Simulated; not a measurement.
# Hf_Si (−1) in a 126-atom cell of Si3N4 (P6_3/m), part 2 of 2

Wanted: the geometry of Hf_Si at charge −1 in Si3N4 (P6_3/m), and the states that it brings. We take a cell of 126 host atoms with 1 Si taken out and 1 Hf put in.

Plane-wave PAW DFT, PBEsol; relaxation and single points of a defect supercell at fixed charge in a uniform background.

So far: Set-up; Geometry, PBEsol.

## Step 3: Single point

Level of this step: plane-wave PAW DFT, PBEsol; single point of a charged defect supercell on the structure relaxed with PBEsol; PAW set soft_1.

The relaxed structure is kept and the sampling changed to a 2×2×2 shifted mesh. This run also reports how far each state near the gap is spread, and the spin density at the nuclei.

The sampling is now a 2×2×2 shifted mesh.

Contents of qm1_M1.point/input.yaml:

```yaml
crystal:
  checkpoint: "../qm1_M1.relax.run"
  host: checkpoint
total_charge: -1
basis:
  ecutwfc: 420
  xc_grid: 2
hamiltonian:
  xc: pbesol
  pseudopotentials: { kind: paw, paw: { folder: soft_1 }, xc_functional: pbe }
kpoints:
  mp_grid: { grid: [2, 2, 2], shift: [0.5, 0.5, 0.5] }
magnetization:
  spin_polarized: true
  initial_magnetization: 1
  spin_locking: { lock_magnetization: hard }
scf:
  occupations: { method: fermi_dirac, width: 0.01 }
  max_iter: 60
output:
  forces: true
  eigenvalues: true
  charged_corrections:
    epsilon: [4.29, 4.29, 4.37]
    static_epsilon: [8.29, 8.29, 8.25]
    defect_position: [0.352834, 0.473222, 0.583333]
  eigenstates: { localisation: true }
  populations: true
  efg: {}
  band_densities: [{ bands: [v1, v1] }, { bands: [c1, c1] }]
  write_density: true
  write_potential: true
  volumetric_format: npy
checkpoint:
  read: "../qm1_M1.relax.run"
  write: "../qm1_M1.point.run"
  compress: false
  write_wavefunctions: false
  write_every: 100000
```

On the command line:

```bash
$ dft run input.yaml --threads 4 --pin off --max-ram 15073MiB --backend cpu --events-out ev --progress --plain --runs-dir out
```

Numbers of over 12 decimals in the logs are rounded to 6 here.

The log of the run:

```text
[...]
crystal.checkpoint: the structure is that of <dir>, a `relax` run, at its step 10: its result, under pbesol at a charge of -1 e; 126 atoms read, 0 with a starting moment; crystal.structure_sha256 for this input is
Hf: output.efg is read without spin–orbit coupling, which moves field gradients at and beside such atoms by some per cent and up to a factor of two; PAW files take it under magnetization.noncollinear and magnetization.spin_orbit
[...]
Crystal: 126 atoms, lattice volume = 1318.628 Å³
Basis set: ecut = 420 eV, 25805 PW (Γ), exchange–correlation on 180×180×120 points (8 copies of the dense FFT grid, shifted against one another)
Bands: 426, of which v1, the nominal top of the filled ones, is band 300 counted from 1 (299 counted from 0)
Symmetry: 1 space group operations
[...]
k-points: 4 of 8 (time reversal used)
[...]
Stability of the state it starts from, as read at its close in the collinear treatment: not read negative (Ritz values of 1 − χ₀K, real part plus size of imaginary part, from 1.1 to 1.7, by its mixing steps under no symmetry); [...]
Starting moments: Σ|m| = 1 μB on 126 of 126 sites; this step starts from the density that it was given
[...]
iter 1 solved again at ethr=1.33e-7 eV; its pass at ethr=3.10e-3 eV (dr2=7.94e-4 eV) is discarded
[...]
SCF iter   5: F=-75928.924605 eV  HF=-75928.924605 eV  |F-HF|=1.58e-8  |Δ(HF+E_count)|=   3.20e-8  Δρ=4.91e-7 (↑4.86e-7 ↓4.91e-7)  dr2=1.54e-8  dr2_m=2.17e-10  M=1.000 μB ∫|m|=1.057 μB  ethr=8.81e-12  ⟨swp⟩=10.5  Hψ=21636  notcnv=0
SCF 1 converged in 5 iterations: F = -75928.924605 eV  dr2 = 1.54e-8
[...]
SCF converged after 5 iterations
Magnetization: 1.0000 μB (300.0000 up, 299.0000 down)
Absolute magnetization: 1.0626 μB (∫|ρ↑−ρ↓|, with the PAW one-centre terms)
[...]
Per-site moments (μB) at R_I (Å): [(0.000235959, 0.711999), (0.00626565, 0.682173), (8.974823556770064e-5, 0.709905), [... 123 left out ...]
Free energy (F): -75928.924605 eV
[...]
Internal energy: -75928.924605 eV  (E = F + TS)
E sigma→0 (E₀):  -75928.924605 eV
Fermi energy:    12.075058 (↑ 12.135063, ↓ 10.326216) eV
[...]
--- Forces (eV/Å), atoms counted from 1 ---
  atom   1  Si    -0.00383912    -0.00219660     0.00069396
  atom   2  Si     0.00307188     0.00311787    -0.00781529
  [... 41 atoms left out ...]
  atom  44  Hf     0.00987201    -0.01674083     0.00408679
  [... 4 atoms left out ...]
  atom  49  Si     0.00425581     0.00153268    -0.00255268
  [... 12 atoms left out ...]
  atom  62  N      0.00789545     0.00266888    -0.00434283
  [... 4 atoms left out ...]
  atom  67  N     -0.00801612    -0.00305459     0.00067498
  [... 3 atoms left out ...]
  atom  71  N     -0.00689570    -0.00283739     0.00262782
  [... 11 atoms left out ...]
  atom  83  N      0.00635443     0.00004788     0.00578394
  [... 2 atoms left out ...]
  atom  86  Si     0.00734408     0.00248070     0.00957349
  [... 4 atoms left out ...]
  atom  91  Si     0.00663715     0.00435121     0.00203781
  [... 21 atoms left out ...]
  atom 113  N     -0.01050354     0.00362013    -0.00312606
  [... 13 atoms left out ...]
  max |Σ_I F_I| component: 2.75e-5 eV/Å
--- PAW observables at the nuclei: V_zz in 10²¹ V/m², potentials from the cell's mean, atoms counted from 1 ---
  [... 2 lines on atoms farther from the defect left out ...]
  atom   2  Si V_zz =    +1.976514   η = 0.8296   by run symmetry: allowed
            electrostatic potential = -1360.734187 V   contact ρ = 12820.728102 e/Å³   contact ρ_s (e/Å³): all electrons +0.513969, valence +0.522200
  [... 82 lines on atoms farther from the defect left out ...]
  atom  44  Hf V_zz =   +27.766142   η = 0.4363   by run symmetry: allowed
[...]
atom  49  Si V_zz =    -1.828915   η = 0.6952   by run symmetry: allowed
[...]
atom  62  N  V_zz =    +3.201038   η = 0.0371   by run symmetry: allowed
[...]
atom  67  N  V_zz =    +3.160608   η = 0.8011   by run symmetry: allowed
[...]
atom  71  N  V_zz =    +3.142205   η = 0.7196   by run symmetry: allowed
[...]
atom  83  N  V_zz =    -3.691090   η = 0.0050   by run symmetry: allowed
[...]
atom  86  Si V_zz =    +1.972803   η = 0.8362   by run symmetry: allowed
[...]
atom  91  Si V_zz =    -1.825447   η = 0.6972   by run symmetry: allowed
[...]
atom 113  N  V_zz =    +3.138316   η = 0.7157   by run symmetry: allowed
[...]
F Makov-Payne    = n/a  (the rows are of the electrons' constant alone; dft place-levels tells what screens the charge)
[...]
--- Band table (eV; the first three rows and the last of 8) ---
[...]
[... further k-points left out ...]
--- Löwdin populations: 126 sites ---
  site symbol       q [e]    m [muB]
     0     Si      2.6485     0.0008
     1     Si      2.6688     0.0204
  [... 41 atoms left out ...]
    43     Hf     25.0680     0.4639
  [... 4 atoms left out ...]
    48     Si      2.6585     0.0047
  [... 12 atoms left out ...]
    61      N      5.8796     0.0045
  [... 4 atoms left out ...]
    66      N      5.8755     0.0128
  [... 3 atoms left out ...]
    70      N      5.8476     0.0082
  [... 11 atoms left out ...]
    82      N      5.8722    -0.0029
  [... 2 atoms left out ...]
    85     Si      2.6686     0.0204
  [... 4 atoms left out ...]
    90     Si      2.6585     0.0047
  [... 21 atoms left out ...]
   112      N      5.8475     0.0082
  [... 13 atoms left out ...]
  spilling = 0.013675 (of n_electrons = 599.000000)
--- Band densities, each state counted as filled ---
  window                                       electrons  max residual (eV)  cut levels
  bands: [v1, v1]                    1.000000 + 1.000000             3.0e-4           0
  bands: [c1, c1]                    1.000000 + 1.000000             2.6e-4           0
```

Elapsed: 9.5 min, on 4 threads of Arm Neoverse V1, shared host; peak memory 10 GiB; 35 min of CPU time.

The column dr2 measures how far the density is from self-consistency, as an energy; F and HF (Harris–Foulkes) agree once it is small.

Under PBEsol at a 2×2×2 shifted mesh the largest force component on this structure is 0.02 eV/Å.

States next to the filling edge at the first k-point, on the run's own zero (eigenstates.tsv). The participation number counts the atoms that a state is spread over, of 126; bands count from 0.

```
spin  band  energy (eV)  occupation  participation  largest share on  share
down   293        7.824        1.00           35.4               N24   0.08
down   294        7.892        1.00           52.4               N23   0.06
down   295        7.947        1.00           30.9               N22   0.09
down   296        8.012        1.00           34.0               N62   0.08
down   297        8.084        1.00           45.5               N62   0.06
down   298        8.137        1.00           24.6               N62   0.12
down   299       12.444        0.00           12.1              Hf44   0.25
down   300       12.624        0.00           17.9              Hf44   0.20
down   301       12.758        0.00           64.6              Hf44   0.06
down   302       12.896        0.00           97.7              Hf44   0.04
down   303       13.031        0.00           73.5              Hf44   0.07
  up   294        7.888        1.00           53.2               N23   0.05
  up   295        7.942        1.00           30.9               N22   0.09
  up   296        8.006        1.00           34.5               N62   0.08
  up   297        8.077        1.00           47.1               N62   0.06
  up   298        8.131        1.00           24.4               N62   0.12
  up   299       11.704        1.00            8.5              Hf44   0.29
  up   300       12.559        0.00           15.0              Hf44   0.23
  up   301       12.728        0.00           54.0              Hf44   0.08
  up   302       12.874        0.00          101.4              Hf44   0.03
  up   303       13.005        0.00           76.9              Hf44   0.07
  up   304       13.067        0.00           92.1              Hf44   0.03
```

Under PBEsol at the first k-point of a 2×2×2 shifted mesh, the highest filled state is spin up, spread over 9 of 126 atoms, and the lowest empty one, 0.74 eV above it, is spin down, spread over 12 of 126 atoms.

Valence electrons by atom (Löwdin), nearest atoms first, with the excess over far atoms of the same element, which can also hold differences between inequivalent host sites (the log counts sites from 0):

| atom | distance from the centre (Å) | electrons | excess |
| --- | --- | --- | --- |
| Hf44 | 0.29 | 25.068 | - |
| N67 | 1.80 | 5.876 | -0.034 |
| N62 | 2.03 | 5.880 | -0.029 |
| N113 | 2.06 | 5.847 | -0.062 |
| N71 | 2.06 | 5.848 | -0.062 |
| N83 | 2.95 | 5.872 | -0.037 |
| Si86 | 2.98 | 2.669 | 0.020 |
| Si2 | 2.98 | 2.669 | 0.021 |

The largest moments in the atoms' spheres: Hf44 0.12, N77 0.02, Si47 0.01, Si89 0.01, N71 0.01, N113 0.01 μB.

Contact couplings A = (2/3) μ0 ge μB gN μN ρs / (2S h), for each element's most abundant magnetic isotope:

| atom | isotope | distance from the centre (Å) | contact spin density (e/Å³) | A (MHz) |
| --- | --- | --- | --- | --- |
| Si53 | 29Si | 4.70 | 0.527 | -69.4 |
| Si86 | 29Si | 2.98 | 0.514 | -67.7 |
| Si2 | 29Si | 2.98 | 0.514 | -67.7 |
| N77 | 14N | 3.37 | 0.572 | 27.4 |
| Si56 | 29Si | 3.10 | 0.170 | -22.4 |
| Si52 | 29Si | 3.12 | 0.165 | -21.8 |
| Si45 | 29Si | 7.61 | 0.0714 | -9.4 |
| Si101 | 29Si | 3.84 | 0.0586 | -7.7 |
| Si59 | 29Si | 3.84 | 0.0579 | -7.6 |
| Si51 | 29Si | 5.54 | 0.0451 | -5.9 |

Spin density in the ab plane at fractional z = 0.583, through the centre, with atoms of Si and Hf and N within 0.45 Å of it.

Ten even steps from '0' (-0.01 e/Å³) to '9' (0.19 e/Å³), each cell a mean:
```
0000000000000000000000000000000000000
0000000000000000000000000000000000000
0000000000000000000000000000000000000
0000000000000000000011000000000000000
0000000000000000000010000000000000000
0000000000000000000121000000000000000
0000000000000000001210000000000000000
0000000000000000000112100000000000000
0000000000000000023543100000000000000
0000000000000001367642100000000000000
0000000000000102896421000000000000000
0000000000001211542100000000000000000
0000000000012311000000000000000000000
0000000100279312100000000000000000000
0000000001232000000000000000000000000
0000000000000000000000000000000000000
0000000000000110000000000000000000000
0000000000000110000000000000000000000
0000000000000000000000000000000000000
0000000000000000000000000000000000000
0000000000000000000000000000000000000
0000000000000000000000000000000000000
0000000000000000000000000000000000000
0000000000000000000000000000000000000
```
Columns run along a (13.2 Å), rows up along b (13.2 Å). Atoms in or near the plane, at fractional coordinates: Si at (0.02, 0.81), Hf at (0.38, 0.48), Si at (0.69, 0.14), Si at (0.19, 0.20), Si at (0.53, 0.88), Si at (0.86, 0.55), Si at (0.12, 0.65), Si at (0.45, 0.31), Si at (0.79, 0.98), N at (0.00, 0.67), N at (0.33, 0.31), N at (0.67, 0.00), N at (0.21, 0.46), N at (0.55, 0.12) and more.

Valence density in the ab plane at fractional z = 0.583, through the centre, with atoms of Si and Hf and N within 0.45 Å of it. It is the smooth field of the valence electrons, not physical close to the nuclei.

Ten steps, logarithmic in the rise over the least value, from '0' (0 e/Å³) to '9' (38 e/Å³), each cell a mean:
```
0000000000000000000001244421000000000
0000000000000000000011222111111000000
0001000000010000011001110000000000110
1011000012321000011122110000000123321
0000001244421000011344310000001344421
1111002344310000013444210000012444211
3321112332100000013432100000011221112
4432111110000000011110000000000000124
4321001000000000000000000000000001234
1111110000000000000000000000000011222
0000000001000123210000110000011001110
0000001233213687410113321000011112110
0000013444226997311244421000001234310
0000124442135652112344310000012444310
0000112210112221112321000000012443100
0000000000134432111110000000011211000
0000000001344431000000000000000000000
0000000012343211011000000000000000000
0000010011211000000000000001100000011
1000110111100000000123221001100012332
0000012332100000012444321001000134442
0000023443100000013443211121001244421
0000134442000000012221113332111232100
0000122210000000000000134442111110000
```
Columns run along a (13.2 Å), rows up along b (13.2 Å). Atoms in or near the plane, at fractional coordinates: Si at (0.02, 0.81), Hf at (0.38, 0.48), Si at (0.69, 0.14), Si at (0.19, 0.20), Si at (0.53, 0.88), Si at (0.86, 0.55), Si at (0.12, 0.65), Si at (0.45, 0.31), Si at (0.79, 0.98), N at (0.00, 0.67), N at (0.33, 0.31), N at (0.67, 0.00), N at (0.21, 0.46), N at (0.55, 0.12) and more.

Electrostatic potential energy in the ab plane at fractional z = 0.583, through the centre, with atoms of Si and Hf and N within 0.45 Å of it. With pseudopotentials it is smooth inside the atoms' cores, unlike the true potential.

Ten even steps from '0' (-38 eV) to '9' (14 eV), each cell a mean:
```
9999999999999999999877621362452589999
9999999999999999986322578863236899999
8767899999998999852552689987789999999
3224899997678999732336899999999975686
5525899730169999876533699999988500252
2368998401599999996101799999987213652
4578765668999999996337999999999889876
0154332689999999999889999999999999861
2543633799999999999999999999999887730
8732358999999998889999999999997432567
9877889999998754578999998899873452589
9999999766885333368986578999842335899
9999985102753453579720179999875543599
9999972137753335888301699999998200599
9999998899876678876668999999997225899
9999999999963256322489999999999888999
9999999888600152552589999999999999999
9999986435535752236899999999999999999
8999843524899876789999999766789999999
9998614337999999999876785222689998668
9998644457999999987300543633799951038
9999884004999999985114632347899720379
9999961037999999998789875458865567999
9999986789999999999999840026332279999
```
Columns run along a (13.2 Å; values clipped at the 3rd and 97th percentile), rows up along b (13.2 Å). Atoms in or near the plane, at fractional coordinates: Si at (0.02, 0.81), Hf at (0.38, 0.48), Si at (0.69, 0.14), Si at (0.19, 0.20), Si at (0.53, 0.88), Si at (0.86, 0.55), Si at (0.12, 0.65), Si at (0.45, 0.31), Si at (0.79, 0.98), N at (0.00, 0.67), N at (0.33, 0.31), N at (0.67, 0.00), N at (0.21, 0.46), N at (0.55, 0.12) and more.

From the caveats of place-levels on the PBEsol run of this state at a 2×2×2 shifted mesh, each cut to its opening words:

- charge −1 (1 μB): flagged: stability check not made

## Step 4: What came out

```yaml
charge: −1
total_moment: 1.00 μB, locked in the input
energy_gained_in_the_first_finished_relaxation_of_this_state_as_set_up: 11.09 eV, from the randomly displaced start
largest_displacement_from_the_ideal_sites: 0.33 Å
neighbours_of_hf44: N 1.98, N 1.98, N 2.02, N 2.09, N 2.67, Si 2.93, Si 2.94, Si 2.94 Å
correction_by_place_levels_image_charge_and_alignment_pbesol: -0.04 eV
move_of_hf44_off_its_site: 0.29 Å
highest_filled_state_at_the_first_k_point: spin up, spread over 9 of 126 atoms
lowest_empty_state_at_the_first_k_point: 0.74 eV above it, spin down, spread over 12 of 126 atoms
largest_contact_hyperfine_coupling: -69 MHz (29Si, Si53)
```

In words: At charge −1 the cell relaxes by 11.09 eV from its start (a figure that depends in part on that start) in its first finished relaxation; after the last one (PBEsol) atoms stand up to 0.33 Å from the ideal sites; at the first k-point the highest filled state is spread over 9 of 126 atoms and the lowest empty one lies 0.74 eV above it. place-levels (PBEsol) holds charge −1 at 1 μB, and puts (0/−1) at 3.85 eV above the valence top, with a gap of 4.19 eV. The energy fell by 11.092 eV from the randomly displaced start; against the sites as typed, N71 ends farthest off, by 0.33 Å. Against a neutral run at the same places, place-levels reads the difference in charge as narrow (1.43 Å where it is widest against the cell, wide from 1.98 Å); the carrier so read can be that of either run. What this leaves open: the images are only 8.7 Å apart; PBEsol makes the gap too small and tends to spread out bound carriers; spin–orbit coupling, which can matter with heavy atoms, is left out.

[Logs are printed without paths, hosts, clocks, repeated set-up lines and the standing remarks that a program may print on its own settings, such as how far it seeks lower states.]

[Hosts, paths, dates, database ids (printed as entryN), source tags and the programs' standing remarks are cut or masked in the printed files.]

[A defect's name tells the site on which it was built; relaxed atoms can leave that site.]

[For some hosts the program warned that the k-mesh of the response run may be too coarse for force constants and the static dielectric constant; such warnings are not shown here.]
